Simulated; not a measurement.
# V_Sr-H in SrO (Fm-3m), charge 0, part 2 of 2

Wanted: the geometry of V_Sr-H at charge 0 in SrO (Fm-3m), and the states that it brings. We take a cell of 54 host atoms with 1 Sr taken out and 1 H put in.

Plane-wave PAW DFT, r2SCAN; relaxation and single points of a defect supercell.

So far. Step 2 (Geometry, r2SCAN): After 100 cycles the residual stands at 0.33, against 1.0 at cycle 51 and a least value of 0.075. The cap of 100 cycles in the input ended the loop. Step 3 (Geometry): Neighbours of the added atoms: H54: O47 0.97, Sr38 2.85, Sr23 2.85 Å.

### Step 4. Levels and charges at this geometry

Level of this step: plane-wave PAW DFT, r2SCAN; single point of a neutral defect supercell on the structure relaxed with r2SCAN; PAW set soft_1.

The relaxed structure is kept and the sampling changed to a 2×2×2 shifted mesh. This run also reports how far each state near the gap is spread, and the spin density at the nuclei.

The sampling is now a 2×2×2 shifted mesh.

q0_M1.point/input.yaml

```yaml
crystal:
  checkpoint: "../q0_M1.relax_smeared.run"
  host: checkpoint
basis:
  ecutwfc: 500
  xc_grid: 2
hamiltonian:
  xc: r2scan
  pseudopotentials: { kind: paw, paw: { folder: soft_1 } }
kpoints:
  mp_grid: { grid: [2, 2, 2], shift: [0.5, 0.5, 0.5] }
magnetization:
  spin_polarized: true
  initial_magnetization: 1
  spin_locking: { lock_magnetization: hard }
scf:
  occupations: { method: fermi_dirac, width: 0.01 }
  max_iter: 100
output:
  forces: true
  eigenvalues: true
  charged_corrections:
    epsilon: 3.86
    static_epsilon: 21.43
    defect_position: [0.5, 0.5, 0.5]
  eigenstates: { localisation: true }
  populations: true
  efg: {}
checkpoint:
  read: "../q0_M1.relax_smeared.run"
  write: "../q0_M1.point.run"
  compress: false
  write_wavefunctions: false
  write_every: 100000
```

Started as:

```console
dft run input.yaml --threads 8 --pin off --max-ram 15073MiB --backend cpu --events-out ev --progress --plain --runs-dir out
```

Numbers of over 12 decimals in the logs are rounded to 6 here.

Log:

```text
[...]
crystal.checkpoint: the structure is that of <dir>, a `relax` run, at its step 7: its result, under r2scan at a charge of 0 e; 54 atoms read, 0 with a starting moment; crystal.structure_sha256 for this input is
Sr: output.efg is read without spin–orbit coupling, which moves field gradients at and beside such atoms by some per cent and up to a factor of two; PAW files take it under magnetization.noncollinear and magnetization.spin_orbit
[...]
Crystal: 54 atoms, lattice volume = 927.516 Å³
Basis set: ecut = 500 eV, 23505 PW (Γ), exchange–correlation on 160×160×160 points (8 copies of the dense FFT grid, shifted against one another)
Bands: 266, of which v1, the nominal top of the filled ones, is band 212 counted from 1 (211 counted from 0)
Symmetry: 1 space group operations
[...]
k-points: 4 of 8 (time reversal used)
[...]
Stability of the state it starts from, as read at its close in the collinear treatment: not read, because the mixer in use, unlike msr1, does not test its closes by its own steps (another_mixer); its run was given moments
Starting moments: Σ|m| = 1 μB on 54 of 54 sites; this step starts from the density that it was given
[...]
SCF iter  15: F=-107885.976729 eV  HF=-107885.976729 eV  |F-HF|=1.75e-10  |Δ(HF+E_count)|=   5.41e-9  Δρ=4.68e-7 (↑2.75e-7 ↓4.68e-7)  dr2=3.73e-9  dr2_τ=6.81e-11  dr2_m=3.48e-10  M=1.000 μB ∫|m|=1.214 μB  ethr=2.62e-12  ⟨swp⟩=3.0  Hψ=4125  notcnv=0
SCF 1 converged in 15 iterations: F = -107885.976729 eV  dr2 = 3.73e-9
[...]
this state was not tested for a lower state beside it, because the mixer in use, unlike msr1, does not test its closes by its own steps (another_mixer; see scf.mixing.algorithm and scf.lower_state_search)
SCF converged after 15 iterations
Magnetization: 1.0000 μB (212.0000 up, 211.0000 down)
Absolute magnetization: 1.2126 μB (∫|ρ↑−ρ↓|, with the PAW one-centre terms)
[...]
Per-site moments (μB) at R_I (Å): [(-0.000239447, 1.062619), (0.136077, 1.041118), (-0.000231497, 1.063660), [... 51 left out ...]
Free energy (F): -107885.976729 eV
[...]
Internal energy: -107885.973440 eV  (E = F + TS)
E sigma→0 (E₀):  -107885.975084 eV
Entropy (-TS):   -0.003289 eV (-0.061 meV/atom)
Fermi energy:    7.129417 (↑ 9.179619, ↓ 7.129411) eV
[...]
--- Forces (eV/Å), atoms counted from 1 ---
  atom   1  Sr     0.00168178    -0.00910233     0.00170638
  atom   2  O      0.00451493     0.01333176     0.00472878
  [... 6 atoms left out ...]
  atom   9  Sr    -0.00026977     0.00143971    -0.02984214
  [... 5 atoms left out ...]
  atom  15  Sr     0.03373398    -0.00711953     0.00131174
  [... 9 atoms left out ...]
  atom  25  Sr    -0.03042386     0.00147641    -0.00031260
  [... 3 atoms left out ...]
  atom  29  O     -0.01633087    -0.00352485     0.02246489
  [... 3 atoms left out ...]
  atom  33  O     -0.00011478     0.01108436    -0.00037363
  [... 1 atom left out ...]
  atom  35  O     -0.02726782    -0.00543533     0.01540026
  [... 9 atoms left out ...]
  atom  45  O      0.02371186    -0.00417538    -0.01670850
  [... 1 atom left out ...]
  atom  47  O     -0.00093268     0.00482987    -0.00099996
  [... 3 atoms left out ...]
  atom  51  O      0.01575105    -0.00614484    -0.02816790
  [... 2 atoms left out ...]
  atom  54  H      0.00162328    -0.00675183     0.00080835
  max |Σ_I F_I| component: 1.02e-2 eV/Å
--- PAW observables at the nuclei: V_zz in 10²¹ V/m², potentials from the cell's mean, atoms counted from 1 ---
  [... 16 lines on atoms farther from the defect left out ...]
  atom   9  Sr V_zz =    +2.386283   η = 0.5183   by run symmetry: allowed
            electrostatic potential = -5510.781410 V   contact ρ = 414135.593580 e/Å³   contact ρ_s (e/Å³): all electrons -0.059530, valence -0.057434
  [... 10 lines on atoms farther from the defect left out ...]
  atom  15  Sr V_zz =    +2.374814   η = 0.5361   by run symmetry: allowed
[...]
atom  25  Sr V_zz =    +2.388178   η = 0.5183   by run symmetry: allowed
[...]
atom  29  O  V_zz =    +4.320862   η = 0.0071   by run symmetry: allowed
[...]
atom  33  O  V_zz =    -0.233975   η = 0.8331   by run symmetry: allowed
[...]
atom  35  O  V_zz =    +4.297429   η = 0.0138   by run symmetry: allowed
[...]
atom  45  O  V_zz =    +4.314590   η = 0.0071   by run symmetry: allowed
[...]
atom  47  O  V_zz =   +13.797121   η = 0.0026   by run symmetry: allowed
[...]
atom  51  O  V_zz =    +4.294127   η = 0.0136   by run symmetry: allowed
[...]
atom  54  H  V_zz =    +4.263312   η = 0.0001   by run symmetry: allowed
[...]
--- Band table (eV; the first three rows and the last of 8) ---
[...]
[... further k-points left out ...]
--- Löwdin populations: 54 sites ---
  site symbol       q [e]    m [muB]
     0     Sr      8.3317    -0.0003
     1      O      7.3143     0.1429
  [... 6 atoms left out ...]
     8     Sr      8.3242    -0.0016
  [... 5 atoms left out ...]
    14     Sr      8.3241    -0.0016
  [... 9 atoms left out ...]
    24     Sr      8.3242    -0.0016
  [... 3 atoms left out ...]
    28      O      7.2870     0.1852
  [... 3 atoms left out ...]
    32      O      7.3670     0.0350
  [... 1 atom left out ...]
    34      O      7.2874     0.1847
  [... 9 atoms left out ...]
    44      O      7.2872     0.1850
  [... 1 atom left out ...]
    46      O      7.0763    -0.0005
  [... 3 atoms left out ...]
    50      O      7.2875     0.1845
  [... 2 atoms left out ...]
    53      H      0.6408    -0.0020
  spilling = 0.017851 (of n_electrons = 423.000000)
```

Elapsed: 3.2 min, on 8 threads of Arm Neoverse V2, shared host; peak memory 10 GiB; 21 min of CPU time.

Under r2SCAN at a 2×2×2 shifted mesh the largest force component on this structure is 0.04 eV/Å.

From eigenstates.tsv, first k-point; energies on the run's zero. The participation number counts the atoms that a state is spread over, of 54; bands count from 0.

```
spin  band  energy (eV)  occupation  participation  largest share on  share
down   205        6.956        1.00           20.9               O39   0.08
down   206        6.993        1.00           18.8               O39   0.08
down   207        7.004        1.00           16.9               O33   0.13
down   208        7.038        1.00           21.5               O33   0.10
down   209        7.040        1.00           21.5               O27   0.08
down   210        7.114        0.83            8.3               O33   0.30
down   211        7.191        0.00            9.0               O35   0.15
down   212       11.534        0.00           46.1               Sr1   0.04
down   213       11.554        0.00           47.1              Sr11   0.03
down   214       11.575        0.00           46.9              Sr34   0.03
down   215       11.859        0.00           32.9               H54   0.12
  up   206        6.933        1.00           19.1               O24   0.09
  up   207        6.936        1.00           20.5               O27   0.10
  up   208        6.950        1.00           21.2               O33   0.11
  up   209        6.963        1.00            8.3               O33   0.31
  up   210        7.033        1.00           16.5               O27   0.09
  up   211        7.040        1.00           24.4               O27   0.06
  up   212       11.534        0.00           46.1               Sr1   0.04
  up   213       11.554        0.00           47.1              Sr11   0.03
  up   214       11.575        0.00           47.0              Sr34   0.03
  up   215       11.837        0.00           31.0               H54   0.12
  up   216       12.051        0.00           44.6              Sr40   0.05
```

Löwdin populations of the atoms near the centre, and their excess over far atoms of the same element, which can also hold differences between inequivalent host sites (the log counts sites from 0):

```
atom  distance from the centre (Å)  electrons  excess
 H54                          1.56      0.641       -
 O47                          2.53      7.076  -0.287
 O29                          2.78      7.287  -0.076
 O45                          2.78      7.287  -0.076
 O35                          2.78      7.287  -0.076
 O51                          2.79      7.287  -0.076
 O33                          2.79      7.367   0.004
 Sr9                          3.55      8.324  -0.004
```

The largest moments in the atoms' spheres: O29 0.17, O45 0.17, O35 0.17, O51 0.17, O2 0.14, O33 0.03 μB.

Isotropic hyperfine couplings from the contact spin densities (Fermi contact term with core polarisation, no dipolar part), the largest:

```
atom  isotope  distance from the centre (Å)  contact spin density (e/Å³)  A (MHz)
 O29      17O                          2.78                        0.158    -14.2
 O45      17O                          2.78                        0.158    -14.2
 O35      17O                          2.78                        0.157    -14.1
 O51      17O                          2.79                        0.157    -14.1
  O2      17O                          7.66                        0.128    -11.5
Sr21     87Sr                          3.59                       -0.118      3.4
Sr32     87Sr                          3.60                       -0.118      3.4
Sr11     87Sr                          3.60                       -0.107      3.1
Sr42     87Sr                          3.60                       -0.107      3.1
 O24      17O                          5.77                       0.0252     -2.3
```

From the caveats of place-levels on the r2SCAN run of this state at a 2×2×2 shifted mesh, each cut to its opening words:

- charge 0 (1 μB): its alignment with the host at atomic sites is doubtful: the cell is too small to show whether the defect's potential has decayed: take a larger one
- charge 0 (1 μB): flagged: stability check not made

### Step 5. Results

```json
{
 "charge": "0",
 "total moment": "1.00 μB, locked in the input",
 "energy gained in the first finished relaxation of this state as set up": "1.26 eV, from the start as set up",
 "largest displacement from the places given at the start": "0.21 Å",
 "atoms nearest to the centre": "H 1.56, O 2.53, O 2.78, O 2.78, O 2.78, O 2.79, O 2.79 Å",
 "states at the filling edge": "filled in part",
 "largest moment in an atom's sphere": "0.17 μB on O29; 3 others come within a tenth of that"
}
```

At charge 0 the cell relaxes by 1.26 eV from its start (a figure that depends in part on that start) in its first finished relaxation; after the last one (r2SCAN) atoms stand up to 0.21 Å from the places given at the start. place-levels (r2SCAN) holds charge 0 at 1 μB, and puts (+1/0) at 0.00 eV (with band filling) and (0/−1) at 0.18 eV above the valence top, with a gap of 3.80 eV. The energy fell by 1.261 eV from the randomly displaced start; against the sites as typed, O33 ends farthest off, by 0.21 Å, once the mean shift is taken out. Under r2SCAN at a 2×2×2 shifted mesh, some levels at the filling edge are filled in part, under a smearing of 0.01 eV. Fixed occupations did not converge here, and a width of 0.01 eV did. Keep in mind: r2SCAN makes the gap too small and tends to spread out bound carriers.

[Logs are printed without paths, hosts, clocks, repeated set-up lines and the standing remarks that a program may print on its own settings, such as how far it seeks lower states.]

[Hosts, paths, dates, database ids (printed as entryN), source tags and the programs' standing remarks are cut or masked in the printed files.]

[A defect's name tells the site on which it was built; relaxed atoms can leave that site.]

[For some hosts the program warned that the k-mesh of the response run may be too coarse for force constants and the static dielectric constant; such warnings are not shown here.]
